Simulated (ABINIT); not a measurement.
# How the form of the self-energy moves the gap of ZrSe2 (P-3m1), part 2 of 2

Wanted: the gap of ZrSe2 (P-3m1) under several approximations, with cost.

ABINIT 10.8.3; PBE and many-body steps on it, plane waves. Known limits of the many-body steps: not at the basis limit; exchange with frozen shells missing; mesh may overstate the screening; no spin-orbit coupling; coarse k mesh.

So far. Step 5 (G0W0, Hybertsen-Louie plasmon pole): Against G0W0 in ABINIT (3×3×2 mesh, 247 bands, screening to 190.5 eV, Godby-Needs plasmon pole), the gap moves by +0.152 eV. Step 6 (G0W0, von der Linden-Horsch plasmon pole): Against G0W0 in ABINIT (3×3×2 mesh, 247 bands, screening to 190.5 eV, Godby-Needs plasmon pole), the gap moves by +0.071 eV.

### 7. G0W0, Engel-Farid plasmon pole

Level of this step: G0W0 on PBE, plane waves, norm-conserving pseudopotentials (ABINIT).

File run.abi:

```
acell 3*1.0 Angstrom
rprim 
  3.765999999623 0.000000000087 0.000000000000
  -1.882999999887 3.261451670282 0.000000000000
  0.000000000000 0.000000000000 6.150000000000
ntypat 2
znucl 40 34
natom 3
typat 1 2 2
xred 
  -0.000000000000 -0.000000000000 0.000000000000
  0.666666666667 0.333333333333 0.741954167904
  0.333333333333 0.666666666667 0.258045832096
pp_dirpath "pseudos"
pseudos "Zr.upf, Se.upf"
ecut 39
ngkpt 3 3 2
nshiftk 1
shiftk 0 0 0
kptopt 1
chksymbreak 0
istwfk *1
occopt 1
irdwfk 1
optdriver 4
nband 247
gwcalctyp 0
ecutsigx 39
symsigma 1
nkptgw 2
kptgw 
  0.0000000000 0.0000000000 0.0000000000
  0.3333333333 0.0000000000 0.5000000000
bdgw 
  20 24
  21 24
ecuteps 7
irdscr 1
ppmodel 4
indata_prefix "in"
outdata_prefix "out"
tmpdata_prefix "tmp"
```

Command:

```
$ OMP_NUM_THREADS=1 mpirun -n 8 abinit run.abi > log
```

What it wrote:

```text
.Version 10.8.3 of ABINIT. v10.8.2 released Aug 2026.

 Symmetries : space group P-3 m 1 (#164); Bravais hP (primitive hexag.)
[... echo of the input left out ...]
== DATASET  1 ==================================================================
-   mpi_nproc: 8, omp_nthreads: 1 (-1 if OMP is not activated)

--- !DatasetInfo
iteration_state: {dtset: 1, }
dimensions: {natom: 3, nkpt: 6, mband: 247, nsppol: 1, nspinor: 1, nspden: 1, mpw: 5958, }
cutoff_energies: {ecut:  39.0, pawecutdg:  -1.0, }
[...]
Band     E0 <VxcDFT>   SigX SigC(E0)      Z dSigC/dE  Sig(E)    E-E0       E
[...]
23   5.833 -13.008  -8.243  -4.703   0.790  -0.266 -12.959   0.049   5.882
       24   7.752 -14.875  -8.837  -5.710   0.774  -0.291 -14.621   0.254   8.006

== END DATASET(S) ==============================================================
================================================================================

 -outvars: echo values of variables after computation  --------
           etotal      0.0000000000E+00
            nband         247
             nkpt           6
          spgroup         164
 [... the other variables as echoed above ...]

 Calculation completed.
```

It took 10 s on 8 MPI ranks of Arm Neoverse V2, shared host; peak memory 1.8 GiB; 81 s of CPU time.

Numbers from this step:

```yaml
g0w0_gap_on_the_points_computed: 1.744 eV
starting_gap_on_the_mesh: 0.4718 eV
k_of_the_valence_top: 0, 0, 0
k_of_the_conduction_bottom: 0.3333, 0, 0.5
least_direct_g0w0_gap_on_the_computed_points: 2.536 eV
```

Against G0W0 in ABINIT (3×3×2 mesh, 247 bands, screening to 190.5 eV, Godby-Needs plasmon pole), the gap moves by +0.011 eV.

### 8. One-shot SEX

This step: one-shot SEX on PBE, plane waves, norm-conserving pseudopotentials.

run.abi, as its differences from that of step 7:

```diff
@@ -26,3 +26,3 @@
 nband 247
-gwcalctyp 0
+gwcalctyp 6
 ecutsigx 39
@@ -38,3 +38,2 @@
 irdscr 1
-ppmodel 4
 indata_prefix "in"
```

What it wrote:

```text
.Version 10.8.3 of ABINIT. v10.8.2 released Aug 2026.

 Symmetries : space group P-3 m 1 (#164); Bravais hP (primitive hexag.)
[... echo of the input left out ...]
== DATASET  1 ==================================================================
-   mpi_nproc: 8, omp_nthreads: 1 (-1 if OMP is not activated)

--- !DatasetInfo
iteration_state: {dtset: 1, }
dimensions: {natom: 3, nkpt: 6, mband: 247, nsppol: 1, nspinor: 1, nspden: 1, mpw: 5958, }
cutoff_energies: {ecut:  39.0, pawecutdg:  -1.0, }
[...]
Band     E0 <VxcDFT>   SigX SigC(E0)      Z dSigC/dE  Sig(E)    E-E0       E
[...]
23   5.833 -13.008  -8.243   4.213   1.000   0.000  -4.030   8.977  14.811
       24   7.752 -14.875  -8.837   4.141   1.000   0.000  -4.696  10.179  17.931

== END DATASET(S) ==============================================================
================================================================================

 -outvars: echo values of variables after computation  --------
           etotal      0.0000000000E+00
            nband         247
             nkpt           6
          spgroup         164
 [... the other variables as echoed above ...]

 Calculation completed.
```

It took 3 s on 8 MPI ranks; peak memory 0.71 GiB.

This step gave:

```yaml
quasiparticle_gap_on_the_points_computed: 1.429 eV
starting_gap_on_the_mesh: 0.4718 eV
k_of_the_valence_top: 0, 0, 0
k_of_the_conduction_bottom: 0.3333, 0, 0.5
least_direct_quasiparticle_gap_on_the_computed_points: 2.731 eV
```

Against G0W0 in ABINIT (3×3×2 mesh, 247 bands, screening to 190.5 eV, Godby-Needs plasmon pole), the gap moves by −0.304 eV.

### 9. One-shot COHSEX

This step: one-shot COHSEX on PBE, plane waves, norm-conserving pseudopotentials.

run.abi, as its differences from that of step 8:

```diff
@@ -26,3 +26,3 @@
 nband 247
-gwcalctyp 6
+gwcalctyp 7
 ecutsigx 39
```

What it wrote:

```text
.Version 10.8.3 of ABINIT. v10.8.2 released Aug 2026.

 Symmetries : space group P-3 m 1 (#164); Bravais hP (primitive hexag.)
[... echo of the input left out ...]
== DATASET  1 ==================================================================
-   mpi_nproc: 8, omp_nthreads: 1 (-1 if OMP is not activated)

--- !DatasetInfo
iteration_state: {dtset: 1, }
dimensions: {natom: 3, nkpt: 6, mband: 247, nsppol: 1, nspinor: 1, nspden: 1, mpw: 5958, }
cutoff_energies: {ecut:  39.0, pawecutdg:  -1.0, }
[...]
Band     E0 <VxcDFT>   SigX SigC(E0)      Z dSigC/dE  Sig(E)    E-E0       E
[...]
23   5.833 -13.008  -8.243  -6.503   1.000   0.000 -14.746  -1.738   4.095
       24   7.752 -14.875  -8.837  -7.624   1.000   0.000 -16.461  -1.586   6.166

== END DATASET(S) ==============================================================
================================================================================

 -outvars: echo values of variables after computation  --------
           etotal      0.0000000000E+00
            nband         247
             nkpt           6
          spgroup         164
 [... the other variables as echoed above ...]

 Calculation completed.
```

Elapsed: 3 s, on 8 MPI ranks; peak memory 0.2 GiB.

Numbers from this step:

```
quasiparticle gap on the points computed              : 1.872 eV
starting gap on the mesh                              : 0.4718 eV
k of the valence top                                  : 0, 0, 0
k of the conduction bottom                            : 0.3333, 0, 0.5
least direct quasiparticle gap on the computed points : 2.571 eV
```

Against G0W0 in ABINIT (3×3×2 mesh, 247 bands, screening to 190.5 eV, Godby-Needs plasmon pole), the gap moves by +0.139 eV.

### 10. One-shot Hartree-Fock

This step: one-shot Hartree-Fock on PBE, plane waves, norm-conserving pseudopotentials.

run.abi, as its differences from that of step 9:

```diff
@@ -25,4 +25,4 @@
 optdriver 4
-nband 247
-gwcalctyp 7
+nband 26
+gwcalctyp 5
 ecutsigx 39
@@ -36,4 +36,4 @@
   21 24
-ecuteps 7
-irdscr 1
+ixc_sigma 40
+fftgw 31
 indata_prefix "in"
```

What it wrote:

```text
.Version 10.8.3 of ABINIT. v10.8.2 released Aug 2026.

 Symmetries : space group P-3 m 1 (#164); Bravais hP (primitive hexag.)
[... echo of the input left out ...]
== DATASET  1 ==================================================================
-   mpi_nproc: 8, omp_nthreads: 1 (-1 if OMP is not activated)

--- !DatasetInfo
iteration_state: {dtset: 1, }
dimensions: {natom: 3, nkpt: 6, mband: 26, nsppol: 1, nspinor: 1, nspden: 1, mpw: 5958, }
cutoff_energies: {ecut:  39.0, pawecutdg:  -1.0, }
[...]
Band     E0 <VxcDFT>   SigX SigC(E0)      Z dSigC/dE  Sig(E)    E-E0       E
[...]
23   5.833 -13.008  -8.243   0.000   1.000   0.000  -8.243   4.765  10.598
       24   7.752 -14.875  -8.837   0.000   1.000   0.000  -8.837   6.038  13.790

== END DATASET(S) ==============================================================
================================================================================

 -outvars: echo values of variables after computation  --------
           etotal      0.0000000000E+00
            nband          26
             nkpt           6
          spgroup         164
 [... the other variables as echoed above ...]

 Calculation completed.
```

It took 2.7 s on 8 MPI ranks; peak memory 0.15 GiB; 21 s of CPU time.

Numbers from this step:

```
quasiparticle gap on the points computed              : 8.248 eV
starting gap on the mesh                              : 0.4718 eV
k of the valence top                                  : 0, 0, 0
k of the conduction bottom                            : 0.3333, 0, 0.5
least direct quasiparticle gap on the computed points : 9.443 eV
```

Against G0W0 in ABINIT (3×3×2 mesh, 247 bands, screening to 190.5 eV, Godby-Needs plasmon pole), the gap moves by +6.515 eV.

### 11. Side by side

Times are wall times on 8 MPI ranks of Arm Neoverse V2, shared host, good to a factor of about two. A run's time includes the screening step that it read.

| run | mesh | bands | screening cutoff (eV) | DFT gap (eV) | gap on the mesh (eV) | direct (eV) | ε∞ used | time |
| --- | --- | --- | --- | --- | --- | --- | --- | --- |
| G0W0, Godby-Needs plasmon pole | 3×3×2 | 247 | 190.5 | 0.472 | 1.733 | 2.523 | 33.17 | 58 s |
| G0W0, Hybertsen-Louie plasmon pole | 3×3×2 | 247 | 190.5 | 0.472 | 1.885 | 2.747 | 33.17 | 57 s |
| G0W0, von der Linden-Horsch plasmon pole | 3×3×2 | 247 | 190.5 | 0.472 | 1.804 | 2.648 | 33.17 | 46 s |
| G0W0, Engel-Farid plasmon pole | 3×3×2 | 247 | 190.5 | 0.472 | 1.744 | 2.536 | 33.17 | 47 s |
| one-shot SEX | 3×3×2 | 247 | 190.5 | 0.472 | 1.429 | 2.731 | 33.17 | 39 s |
| one-shot COHSEX | 3×3×2 | 247 | 190.5 | 0.472 | 1.872 | 2.571 | 33.17 | 39 s |
| one-shot Hartree-Fock | 3×3×2 | - | - | 0.472 | 8.248 | 9.443 | - | 2.7 s |

### 12. What came out

| Quantity | Value |
| --- | --- |
| G0W0, Godby-Needs plasmon pole | 1.733 eV |
| G0W0, Hybertsen-Louie plasmon pole | 1.885 eV |
| G0W0, von der Linden-Horsch plasmon pole | 1.804 eV |
| G0W0, Engel-Farid plasmon pole | 1.744 eV |
| one-shot SEX | 1.429 eV |
| one-shot COHSEX | 1.872 eV |
| one-shot Hartree-Fock | 8.248 eV |
| known limits | not at the basis limit; exchange with frozen shells missing; mesh may overstate the screening; no spin-orbit coupling; coarse k mesh |

**Reading.** G0W0, Hybertsen-Louie plasmon pole: +0.152 eV against G0W0, Godby-Needs plasmon pole. G0W0, von der Linden-Horsch plasmon pole: +0.071 eV against G0W0, Godby-Needs plasmon pole. G0W0, Engel-Farid plasmon pole: +0.011 eV against G0W0, Godby-Needs plasmon pole. One-shot SEX: −0.304 eV against G0W0, Godby-Needs plasmon pole. One-shot COHSEX: +0.139 eV against G0W0, Godby-Needs plasmon pole. One-shot Hartree-Fock: +6.515 eV against G0W0, Godby-Needs plasmon pole. Bare exchange alone opens the gap to 8.25 eV; against G0W0, correlation takes back 6.52 eV. Against experiment, by G0W0, Godby-Needs plasmon pole: the gap of 1.73 eV lies +0.53 eV from the measured 1.2 eV (indirect, quoted 2022). These are gaps on the mesh, at modest bands and cutoff. The calculation has static nuclei and no excitons; a measured gap holds zero-point and thermal motion, which mostly lowers it. Bands and cutoff are finite, so the gap is not at the basis limit. The miss can reach some tenths of an eV and take either sign; the mesh is an error of its own. In the G0W0 runs levels were corrected at 2 k points alone, so a gap called «on the mesh» is the least over those, and an edge elsewhere would be missed. The 3×3×2 mesh is coarse for this cell, which bears on the long-range parts of exchange and screening. The norm-conserving file of at least one element keeps a d shell over frozen s and p shells of the same row. Exchange with those shells is missing from the self-energy, an error of 0.3 to 0.9 eV in cases checked, whose sign depends on which edge lies on those atoms. For the PBE start: The RPA ε∞ on this mesh reaches over 25; with a narrow direct gap a coarse mesh can overstate it, and the correction is then too small. The many-body steps are scalar-relativistic: spin-orbit coupling is not in them.

[Paths, hosts, dates, memory and timing lines, banners, echoed tables and standing remarks are left out of the program output.]

[Logs are printed without paths, hosts, clocks, repeated set-up lines and the standing remarks that a program may print on its own settings, such as how far it seeks lower states.]

[Runs of the session that timed out or met a known fault of the program may be left out.]

[Hosts, paths, dates, database ids (printed as entryN), source tags and the programs' standing remarks are cut or masked in the printed files.]

[G0W0 gaps are taken among the corrected bands and points alone; a level outside them can change the order at an edge.]

[Where the unnamed code stands beside ABINIT at settings called matched, ABINIT's density can come from a denser mesh and the files from another edition; pairs whose starting gaps differed by over 0.03 eV were left out, so agreement reads better than it is.]
